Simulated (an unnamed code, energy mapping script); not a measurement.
# EuGe3Rh: exchange couplings from total energies

Aim: the exchange couplings of EuGe3Rh from the energies of a few collinear orders, and the ordering temperature that they give.

Method: PBEsol with U = 6 eV on Eu f, ortho-atomic projectors; plane waves, U on orthogonalised atomic orbitals unless named otherwise, collinear spin, no spin–orbit coupling, in the unnamed code.

## (1) Starting point

The structure is tetragonal, space group I4mm (No. 107). Conventional cell: a = 4.410 Å, b = 4.410 Å, c = 10.070 Å, α = 90.00°, β = 90.00°, γ = 90.00°. Nearest to Eu lie 12 Ge at 3.23 to 3.41 Å and 5 Rh at 3.48 to 3.49 Å. Nearest to Ge lie 2 Rh at 2.44 Å and 6 Ge at 2.72 to 3.12 Å and 4 Eu at 3.29 to 3.41 Å. Nearest to Ge lie 1 Rh at 2.39 Å and 4 Ge at 2.72 Å and 4 Eu at 3.23 Å. Nearest to Rh lie 5 Ge at 2.39 to 2.44 Å and 5 Eu at 3.48 to 3.49 Å. Farther neighbours are not listed.

The cell comes from a database of computed structures, and need not be the one that the compound takes in experiment.

The U corrects the self-interaction that lets semilocal functionals spread d and f electrons too far. Its value here is typed, not computed.

## (2) Order 1: parallel, cell A of 10 atoms

Each cell gets its own parallel run on the same mesh, so that most of the mesh error cancels in the differences.

File input.yaml:

```yaml
crystal:
  lattice:
    - [4.40983394, 0.0, 0.0]
    - [2.20491697, -2.20491697, -5.03500191]
    - [2.20491697, 6.61475091, -5.03500191]
  atoms:
    - { symbol: Eu, position: [0.00195683, 0.997064755, 0.999021585], spin: 7.0 }
    - { symbol: Eu, position: [0.00195683, 0.497064755, 0.499021585], spin: 7.0 }
    - { symbol: Ge, position: [0.74426867, 0.633596995, 0.877865665] }
    - { symbol: Ge, position: [0.74426867, 0.133596995, 0.377865665] }
    - { symbol: Ge, position: [0.24426867, 0.383596995, 0.127865665] }
    - { symbol: Ge, position: [0.24426867, 0.883596995, 0.627865665] }
    - { symbol: Ge, position: [0.58653914, 0.12019129, 0.70673043] }
    - { symbol: Ge, position: [0.58653914, 0.62019129, 0.20673043] }
    - { symbol: Rh, position: [0.3487667, 0.47684995, 0.82561665] }
    - { symbol: Rh, position: [0.3487667, 0.97684995, 0.32561665] }
magnetization:
  spin_polarized: true
kpoints:
  mp_grid: { grid: [11, 11, 11] }
hamiltonian:
  xc: pbesol
  hubbard:
    sites:
      - { species: Eu, l: f, u_eff: 6.0 }
      - { site: 0, l: f, u_eff: 6.0, starting_ns: [{ spin: up, occupation_matrix: eu1_major }, { spin: down, occupation_matrix: eu1_minor }] }
      - { site: 1, l: f, u_eff: 6.0, starting_ns: [{ spin: up, occupation_matrix: eu1_major }, { spin: down, occupation_matrix: eu1_minor }] }
    projectors: ortho-atomic
    occupation_matrices:
      eu1_major:
        matrix:
          - [0.987, 0.0, 0.0, 0.0, 0.0, 0.0, 0.0]
          - [0.0, 0.991, 0.0, 0.0, 0.0, -0.003, 0.0]
          - [0.0, 0.0, 0.991, 0.0, 0.0, 0.0, 0.003]
          - [0.0, 0.0, 0.0, 0.991, 0.0, 0.0, 0.0]
          - [0.0, 0.0, 0.0, 0.0, 0.986, 0.0, 0.0]
          - [0.0, -0.003, 0.0, 0.0, 0.0, 0.989, 0.0]
          - [0.0, 0.0, 0.003, 0.0, 0.0, 0.0, 0.989]
      eu1_minor:
        matrix:
          - [0.002, 0.0, 0.0, 0.0, 0.0, 0.0, 0.0]
          - [0.0, 0.001, 0.0, 0.0, 0.0, 0.0, 0.0]
          - [0.0, 0.0, 0.001, 0.0, 0.0, 0.0, 0.0]
          - [0.0, 0.0, 0.0, 0.002, 0.0, 0.0, 0.0]
          - [0.0, 0.0, 0.0, 0.0, 0.002, 0.0, 0.0]
          - [0.0, 0.0, 0.0, 0.0, 0.0, 0.001, 0.0]
          - [0.0, 0.0, 0.0, 0.0, 0.0, 0.0, 0.001]
scf:
  occupations: { method: fermi_dirac, width: 0.1 }
output:
  eigenvalues: true
```

Started as:

```
> dft run input.yaml --threads 8 --pin off --max-ram 61440MiB --backend cuda --events-out ev --progress --plain --runs-dir out --max-vram 78GiB
```

Numbers of over 12 decimals in the logs are rounded to 6 here.

The program printed:

```text
Engine: dft, aarch64-unknown-linux-gnu
Pseudopotentials: kind: paw
Pseudopotential: Eu, paw, valence charge 17, recommended cutoff 420 eV (normal), Eu.paw
Pseudopotential: Ge, paw, valence charge 14, recommended cutoff 420 eV (normal), Ge.paw
Pseudopotential: Rh, paw, valence charge 17, recommended cutoff 420 eV (normal), Rh.paw
Functional definition: PBEsol
  exchange = pbesol_x
  correlation = pbesol_c
[...]
Crystal: 10 atoms, lattice volume = 195.828 Å³
Basis set: ecut = 420 eV, 3837 PW (Γ)
Bands: 100, of which v1, the nominal top of the filled ones, is band 76 counted from 1 (75 counted from 0)
Symmetry: 4 space group operations
Space group: I4mm (ITA 107), of the structure as read, at distance tolerance 5.8e-5 Å
Magnetic group: BNS 107.227 (UNI 887), of the structure as read, at distance tolerance 5.8e-5 Å
k-points: 366 of 1331 (time reversal used)
Non-local potential: Eu, projectors of the file, l = 0: 3, l = 1: 2, l = 2: 2, l = 3: 3
Non-local potential: Ge, projectors of the file, l = 0: 2, l = 1: 2, l = 2: 3, l = 3: 1
Non-local potential: Rh, projectors of the file, l = 0: 3, l = 1: 2, l = 2: 2, l = 3: 1
PAW form: soft (Blöchl's): semilocal exchange-correlation on the pseudo side does not see the compensation charge
PAW frozen core: Eu, regenerated for the run's functional, and the local potential with it (the file was generated under x = pbe(κ = 0.804, μ = 0.219515), c = pbe(β = 0.066725))
PAW frozen core: Ge, regenerated for the run's functional, and the local potential with it (the file was generated under x = pbe(κ = 0.804, μ = 0.219515), c = pbe(β = 0.066725))
PAW frozen core: Rh, regenerated for the run's functional, and the local potential with it (the file was generated under x = pbe(κ = 0.804, μ = 0.219515), c = pbe(β = 0.066725))
PAW one-centre angular grid: Eu, 590 points (default); XC on 64 Gauss nodes
PAW one-centre angular grid: Ge, 590 points (default); XC on 64 Gauss nodes
PAW one-centre angular grid: Rh, 590 points (default); XC on 64 Gauss nodes
Initial density: superposition of atomic densities (chi_scale 0.1, normalization cell)
Starting moments: Σ|m| = 14 μB on 2 of 10 sites
Initial wavefunctions: pseudopotential atomic-orbital guess
[...]
Functional: x = pbesol(κ = 0.804, μ = 0.123457), c = pbesol(β = 0.046)
SCF iter   1: F=—  HF=-55531.015811 eV  |F-HF|=—  |Δ(HF+E_count)|=         —  Δρ=2.10e-1 (↑2.10e-1 ↓1.59e-1)  dr2=1.26e1  dr2_m=5.93e1  M=14.502 μB ∫|m|=15.039 μB  β_m=1.00  ethr=3.10e-3  ⟨swp⟩=6.0  Hψ=240716  notcnv=0  defer=87
preconditioner: auto → Kerker (q_TF=auto, 2.615 Å⁻¹)  [metal: Δε(μ)=0.000 eV  Ē_g=18.108 eV  σ=0.100 eV  W_gap=0.00  n_scr=60 (ndim 8)  ℏωp=30.5 eV  f_vac=0.000  D(μ)=3.71/eV (n_scr^D=24)]
spin=Collinear: Kerker preconditioning applied to the charge; magnetization (m = ρ↑ − ρ↓) channel mixes plain (no charge-response kernel on spin).
SCF iter   2: F=—  HF=-55516.450632 eV  |F-HF|=—  |Δ(HF+E_count)|=    1.46e1  Δρ=3.86e-2 (↑3.86e-2 ↓1.90e-2)  dr2=2.23e0  dr2_m=1.12e0  M=14.129 μB ∫|m|=14.603 μB  β_m=1.00  ethr=3.10e-3  ⟨swp⟩=3.0  Hψ=176443  notcnv=0  defer=6792
[...]
SCF iter   9: F=—  HF=-55533.302066 eV  |F-HF|=—  |Δ(HF+E_count)|=   1.19e-1  Δρ=9.53e-4 (↑9.53e-4 ↓6.07e-4)  dr2=6.01e-4  dr2_m=1.04e-3  M=13.956 μB ∫|m|=14.279 μB  β_m=0.30  ethr=3.68e-7  ⟨swp⟩=2.5  Hψ=124419  notcnv=0  defer=7102
Mixer restart at iter 9: flushing history
spin-set hold released at iteration 9 (settled: charge residual and site-moment steps within their bounds): the magnetisation degrees of freedom join the quasi-Newton model from the next iteration; the mixer history was flushed
SCF iter  10: F=—  HF=-55533.361531 eV  |F-HF|=—  |Δ(HF+E_count)|=   5.95e-2  Δρ=6.29e-4 (↑4.80e-4 ↓6.29e-4)  dr2=1.17e-4  dr2_m=5.16e-4  M=13.960 μB ∫|m|=14.282 μB  β_m=0.65  ethr=3.68e-7  ⟨swp⟩=2.0  Hψ=116008  notcnv=0  defer=7102
SCF iter  11: F=—  HF=-55533.422532 eV  |F-HF|=—  |Δ(HF+E_count)|=   6.10e-2  Δρ=1.63e-3 (↑1.63e-3 ↓2.60e-4)  dr2=3.59e-3  dr2_m=1.54e-3  M=13.952 μB ∫|m|=14.270 μB  β_m=0.49  ethr=7.68e-8  ⟨swp⟩=3.5  Hψ=178759  notcnv=0  defer=7099
[...]
SCF 1 converged in 16 iterations: F = -55533.421270 eV  dr2 = 4.44e-8
[...]
SCF converged after 16 iterations
[...]
--- Specified on-site occupations, and those of the state reported ---
  electrons in the specified blocks: 13.8680 specified, 13.8694 found
  site 0 (l=f) ↓: largest change of an orbital's occupation 0.0007; electrons 0.0100 specified, 0.0110 found; spectral distance 0.0010
  site 1 (l=f) ↓: largest change of an orbital's occupation 0.0007; electrons 0.0100 specified, 0.0110 found; spectral distance 0.0010
  site 1 (l=f) ↑: largest change of an orbital's occupation 0.0006; electrons 6.9240 specified, 6.9237 found; spectral distance 0.0008
  site 0 (l=f) ↑: largest change of an orbital's occupation 0.0006; electrons 6.9240 specified, 6.9237 found; spectral distance 0.0008
--- Band table (eV; the first three rows and the last of 732) ---
  k-point 0 ↑: bands = ["-65.0825", "-65.0824", "-33.0527", "-33.0523", "-33.0490", "-33.0473", "-33.0472", "-33.0472", "-26.8647", "-26.8621", "-11.2799", "-11.2761", "-11.2691", "-11.2642", "-11.2577", "-11.2562", "-11.2558", "-11.2442", "-11.2415", "-11.2276", "-11.2128", "-11.1847", "-11.1776", "-11.1724", "-11.1701", "-11.1679", "-11.1599", "-11.1556", "-11.1422", "-11.1418", "-11.1407", "-11.1322", "-11.1275",  [...]
  k-point 1 ↑: bands = ["-65.0825", "-65.0824", "-33.0527", "-33.0523", "-33.0489", "-33.0473", "-33.0472", "-33.0472", "-26.8647", "-26.8621", "-11.2800", "-11.2756", "-11.2706", "-11.2626", "-11.2578", "-11.2561", "-11.2555", "-11.2443", "-11.2418", "-11.2309", "-11.2095", "-11.1843", "-11.1774", "-11.1722", "-11.1703", "-11.1683", "-11.1604", "-11.1554", "-11.1424", "-11.1422", "-11.1415", "-11.1324", "-11.1266",  [...]
  k-point 2 ↑: bands = ["-65.0825", "-65.0824", "-33.0527", "-33.0523", "-33.0488", "-33.0474", "-33.0472", "-33.0472", "-26.8645", "-26.8623", "-11.2801", "-11.2741", "-11.2730", "-11.2597", "-11.2580", "-11.2560", "-11.2546", "-11.2448", "-11.2425", "-11.2369", "-11.2031", "-11.1832", "-11.1767", "-11.1715", "-11.1711", "-11.1694", "-11.1621", "-11.1552", "-11.1455", "-11.1430", "-11.1407", "-11.1328", "-11.1250",  [...]
  k-point 365 ↓: bands = ["-65.1025", "-65.1025", "-33.0739", "-33.0735", "-33.0694", "-33.0693", "-33.0692", "-33.0677", "-23.7657", "-23.7625", "-11.2760", "-11.2756", "-11.2743", "-11.2660", "-11.2651", "-11.2610", "-11.2478", "-11.2366", "-11.2327", "-11.2201", "-11.2194", "-11.2126", "-11.2045", "-11.1793", "-11.1725", "-11.1578", "-11.1462", "-11.1455", "-11.1442", "-11.1431", "-11.1423", "-11.1391", "-11.1354" [...]
Occupation matrices written to <dir>
```

Wall time 27 s (1 × NVIDIA GB200 with 8 threads of Arm Neoverse V2, shared host); peak memory 3.8 GiB; 2.7 min of CPU time.

Spin moment in the sphere by atom:

| atom | spin moment in the sphere (μB) |
| --- | --- |
| Eu1 | 6.89 |
| Eu2 | 6.89 |
| Ge3 | -0.01 |
| Ge4 | -0.01 |
| Ge5 | -0.01 |
| Ge6 | -0.01 |
| Ge7 | -0.01 |
| Ge8 | -0.01 |
| Rh9 | -0.03 |
| Rh10 | -0.03 |

The run ends ferromagnetic.

## (3) Order 2: compensated +−, cell A of 10 atoms

This order reverses 2 of the 4 neighbours at 4.41 Å, 4 of the 8 neighbours at 5.92 Å and 4 of the 4 neighbours at 6.24 Å, counted for an average magnetic atom.

Edit input.yaml of step 2 so:

```diff
@@ -7,3 +7,3 @@
     - { symbol: Eu, position: [0.00195683, 0.997064755, 0.999021585], spin: 7.0 }
-    - { symbol: Eu, position: [0.00195683, 0.497064755, 0.499021585], spin: 7.0 }
+    - { symbol: Eu, position: [0.00195683, 0.497064755, 0.499021585], spin: -7.0 }
     - { symbol: Ge, position: [0.74426867, 0.633596995, 0.877865665] }
@@ -26,3 +26,3 @@
       - { site: 0, l: f, u_eff: 6.0, starting_ns: [{ spin: up, occupation_matrix: eu1_major }, { spin: down, occupation_matrix: eu1_minor }] }
-      - { site: 1, l: f, u_eff: 6.0, starting_ns: [{ spin: up, occupation_matrix: eu1_major }, { spin: down, occupation_matrix: eu1_minor }] }
+      - { site: 1, l: f, u_eff: 6.0, starting_ns: [{ spin: up, occupation_matrix: eu1_minor }, { spin: down, occupation_matrix: eu1_major }] }
     projectors: ortho-atomic
```

The program printed:

```text
[...]
Crystal: 10 atoms, lattice volume = 195.828 Å³
Basis set: ecut = 420 eV, 3837 PW (Γ)
Bands: 100, of which v1, the nominal top of the filled ones, is band 76 counted from 1 (75 counted from 0)
Symmetry: 2 space group operations
[...]
k-points: 366 of 1331 (time reversal used)
[...]
Starting moments: Σ|m| = 14 μB on 2 of 10 sites
Starting magnetic order: antiferromagnet; a translation exchanges its spin sublattices: spin-degenerate at every k-point
[...]
the translation (0, 0.5, 0.5) carries every atom to within crystal.symmetry.tolerance of an atom of its element with the starting moment reversed, but both spin channels are solved: the dense algebra is the device's
SCF iter   1: F=—  HF=-55531.091780 eV  |F-HF|=—  |Δ(HF+E_count)|=         —  Δρ=1.86e-1 (↑1.86e-1 ↓1.86e-1)  dr2=1.27e1  dr2_m=5.93e1  M=0.000 μB ∫|m|=15.020 μB  β_m=1.00  ethr=3.10e-3  ⟨swp⟩=5.5  Hψ=238076  notcnv=0  defer=2758
[...]
SCF iter   2: F=—  HF=-55516.449083 eV  |F-HF|=—  |Δ(HF+E_count)|=    1.46e1  Δρ=3.03e-2 (↑3.03e-2 ↓3.03e-2)  dr2=2.22e0  dr2_m=1.11e0  M=-0.000 μB ∫|m|=14.583 μB  β_m=1.00  ethr=3.10e-3  ⟨swp⟩=3.0  Hψ=201285  notcnv=0  defer=8392
[...]
SCF iter   7: F=—  HF=-55532.918186 eV  |F-HF|=—  |Δ(HF+E_count)|=   6.98e-1  Δρ=1.45e-3 (↑1.45e-3 ↓1.45e-3)  dr2=6.34e-4  dr2_m=3.55e-3  M=-0.000 μB ∫|m|=14.283 μB  β_m=0.30  ethr=6.12e-6  ⟨swp⟩=3.0  Hψ=125865  notcnv=0  defer=9050
[...]
spin-set hold released at iteration 7 (site moments contracting): the magnetisation degrees of freedom join the quasi-Newton model from the next iteration; the mixer history was flushed
SCF iter   8: F=—  HF=-55533.172199 eV  |F-HF|=—  |Δ(HF+E_count)|=   2.54e-1  Δρ=1.44e-3 (↑1.44e-3 ↓1.44e-3)  dr2=5.98e-4  dr2_m=3.58e-3  M=-0.000 μB ∫|m|=14.280 μB  β_m=0.63  ethr=4.17e-7  ⟨swp⟩=3.0  Hψ=150127  notcnv=0  defer=9050
[...]
SCF 1 converged in 15 iterations: F = -55533.426161 eV  dr2 = 3.82e-8
[...]
SCF converged after 15 iterations
[...]
--- Specified on-site occupations, and those of the state reported ---
  electrons in the specified blocks: 13.8680 specified, 13.8681 found
[...]
--- Band table (eV; the first three rows and the last of 732) ---
[...]
Occupation matrices written to <dir>
```

It took 23 s on 1 × NVIDIA GB200 with 8 threads; peak memory 3.8 GiB; 2.4 min of CPU time.

Spin moment in the sphere by atom:

| atom | spin moment in the sphere (μB) |
| --- | --- |
| Eu1 | 6.90 |
| Eu2 | -6.90 |
| Ge3 | 0.00 |
| Ge4 | 0.00 |
| Ge5 | 0.00 |
| Ge6 | 0.00 |
| Ge7 | 0.00 |
| Ge8 | 0.00 |
| Rh9 | 0.00 |
| Rh10 | 0.00 |

The run ends antiferromagnetic, 2.41 meV a magnetic atom below the parallel order of its cell (energies taken at zero occupation width, not the printed F).

## (4) Order 3: parallel, cell B of 10 atoms

The parallel order again, as the reference for this cell.

This run holds the same structure in another cell (b 5.922 → 4.410 Å, c 8.600 → 10.070 Å, α 72.1 → 90.0°, β 75.1 → 90.0°, γ 68.1 → 90.0°).

File input.yaml:

```yaml
crystal:
  lattice:
    - [0.0, -4.40983394, 0.0]
    - [-4.40983394, 0.0, 0.0]
    - [0.0, 0.0, -10.07000382]
  atoms:
    - { symbol: Eu, position: [0.5, 0.5, 0.49804317], spin: 7.0 }
    - { symbol: Eu, position: [0.0, 0.0, 0.99804317], spin: 7.0 }
    - { symbol: Ge, position: [0.5, 0.0, 0.25573133] }
    - { symbol: Ge, position: [0.0, 0.5, 0.75573133] }
    - { symbol: Ge, position: [0.0, 0.5, 0.25573133] }
    - { symbol: Ge, position: [0.5, 0.0, 0.75573133] }
    - { symbol: Ge, position: [0.5, 0.5, 0.91346086] }
    - { symbol: Ge, position: [0.0, 0.0, 0.41346086] }
    - { symbol: Rh, position: [0.5, 0.5, 0.1512333] }
    - { symbol: Rh, position: [0.0, 0.0, 0.6512333] }
magnetization:
  spin_polarized: true
kpoints:
  mp_grid: { grid: [10, 10, 5] }
hamiltonian:
  xc: pbesol
  hubbard:
    sites:
      - { species: Eu, l: f, u_eff: 6.0 }
      - { site: 0, l: f, u_eff: 6.0, starting_ns: [{ spin: up, occupation_matrix: eu1_major }, { spin: down, occupation_matrix: eu1_minor }] }
      - { site: 1, l: f, u_eff: 6.0, starting_ns: [{ spin: up, occupation_matrix: eu1_major }, { spin: down, occupation_matrix: eu1_minor }] }
    projectors: ortho-atomic
    occupation_matrices:
      eu1_major:
        matrix:
          - [0.987, 0.0, 0.0, 0.0, 0.0, 0.0, 0.0]
          - [0.0, 0.991, 0.0, 0.0, 0.0, -0.003, 0.0]
          - [0.0, 0.0, 0.991, 0.0, 0.0, 0.0, 0.003]
          - [0.0, 0.0, 0.0, 0.991, 0.0, 0.0, 0.0]
          - [0.0, 0.0, 0.0, 0.0, 0.986, 0.0, 0.0]
          - [0.0, -0.003, 0.0, 0.0, 0.0, 0.989, 0.0]
          - [0.0, 0.0, 0.003, 0.0, 0.0, 0.0, 0.989]
      eu1_minor:
        matrix:
          - [0.002, 0.0, 0.0, 0.0, 0.0, 0.0, 0.0]
          - [0.0, 0.001, 0.0, 0.0, 0.0, 0.0, 0.0]
          - [0.0, 0.0, 0.001, 0.0, 0.0, 0.0, 0.0]
          - [0.0, 0.0, 0.0, 0.002, 0.0, 0.0, 0.0]
          - [0.0, 0.0, 0.0, 0.0, 0.002, 0.0, 0.0]
          - [0.0, 0.0, 0.0, 0.0, 0.0, 0.001, 0.0]
          - [0.0, 0.0, 0.0, 0.0, 0.0, 0.0, 0.001]
scf:
  occupations: { method: fermi_dirac, width: 0.1 }
output:
  eigenvalues: true
```

The program printed:

```text
[...]
Crystal: 10 atoms, lattice volume = 195.828 Å³
Basis set: ecut = 420 eV, 3865 PW (Γ)
Bands: 100, of which v1, the nominal top of the filled ones, is band 76 counted from 1 (75 counted from 0)
Symmetry: 16 space group operations
[...]
k-points: 63 of 500 (time reversal used)
[...]
Starting moments: Σ|m| = 14 μB on 2 of 10 sites
[...]
SCF 1 converged in 15 iterations: F = -55533.423149 eV  dr2 = 1.28e-8
[...]
SCF converged after 15 iterations
[...]
--- Specified on-site occupations, and those of the state reported ---
  electrons in the specified blocks: 13.8680 specified, 13.8694 found
[...]
--- Band table (eV; the first three rows and the last of 126) ---
[...]
Occupation matrices written to <dir>
```

Elapsed: 3 s, on 1 × NVIDIA GB200 with 8 threads; peak memory 1.6 GiB.

The run ends ferromagnetic. For each magnetic atom its energy differs from the parallel run of the first cell by -1.67 meV, an error that one common reference would have brought in.

## (5) Order 4: compensated +−, cell B of 10 atoms

This order reverses 0 of the 4 neighbours at 4.41 Å, 8 of the 8 neighbours at 5.92 Å and 0 of the 4 neighbours at 6.24 Å, counted for an average magnetic atom.

Edit input.yaml of step 4 so:

```diff
@@ -7,3 +7,3 @@
     - { symbol: Eu, position: [0.5, 0.5, 0.49804317], spin: 7.0 }
-    - { symbol: Eu, position: [0.0, 0.0, 0.99804317], spin: 7.0 }
+    - { symbol: Eu, position: [0.0, 0.0, 0.99804317], spin: -7.0 }
     - { symbol: Ge, position: [0.5, 0.0, 0.25573133] }
@@ -26,3 +26,3 @@
       - { site: 0, l: f, u_eff: 6.0, starting_ns: [{ spin: up, occupation_matrix: eu1_major }, { spin: down, occupation_matrix: eu1_minor }] }
-      - { site: 1, l: f, u_eff: 6.0, starting_ns: [{ spin: up, occupation_matrix: eu1_major }, { spin: down, occupation_matrix: eu1_minor }] }
+      - { site: 1, l: f, u_eff: 6.0, starting_ns: [{ spin: up, occupation_matrix: eu1_minor }, { spin: down, occupation_matrix: eu1_major }] }
     projectors: ortho-atomic
```

The program printed:

```text
[...]
Crystal: 10 atoms, lattice volume = 195.828 Å³
Basis set: ecut = 420 eV, 3865 PW (Γ)
Bands: 100, of which v1, the nominal top of the filled ones, is band 76 counted from 1 (75 counted from 0)
Symmetry: 8 space group operations
[...]
k-points: 63 of 500 (time reversal used)
[...]
Starting moments: Σ|m| = 14 μB on 2 of 10 sites
[...]
SCF 1 converged in 16 iterations: F = -55533.428475 eV  dr2 = 6.80e-8
[...]
SCF converged after 16 iterations
[...]
--- Specified on-site occupations, and those of the state reported ---
  electrons in the specified blocks: 13.8680 specified, 13.8684 found
[...]
--- Band table (eV; the first three rows and the last of 126) ---
[...]
Occupation matrices written to <dir>
```

Wall time 3.1 s (1 × NVIDIA GB200 with 8 threads); peak memory 1.6 GiB.

The run ends antiferromagnetic, 2.67 meV a magnetic atom below the parallel order of its cell (energies taken at zero occupation width, not the printed F).

[end of part 1 of 2]

[Logs and program files are shortened in this print: banners, set-up blocks, solver, clock and traceback lines can be left out without a mark of their own.]

[Logs are printed without paths, hosts, clocks, repeated set-up lines and the standing remarks that a program may print on its own settings, such as how far it seeks lower states.]

[Hosts, paths, dates, database ids (printed as entryN), source tags and the programs' standing remarks are cut or masked in the printed files.]

[Where a cell is said to come from a database of computed structures, the database is the Materials Project.]
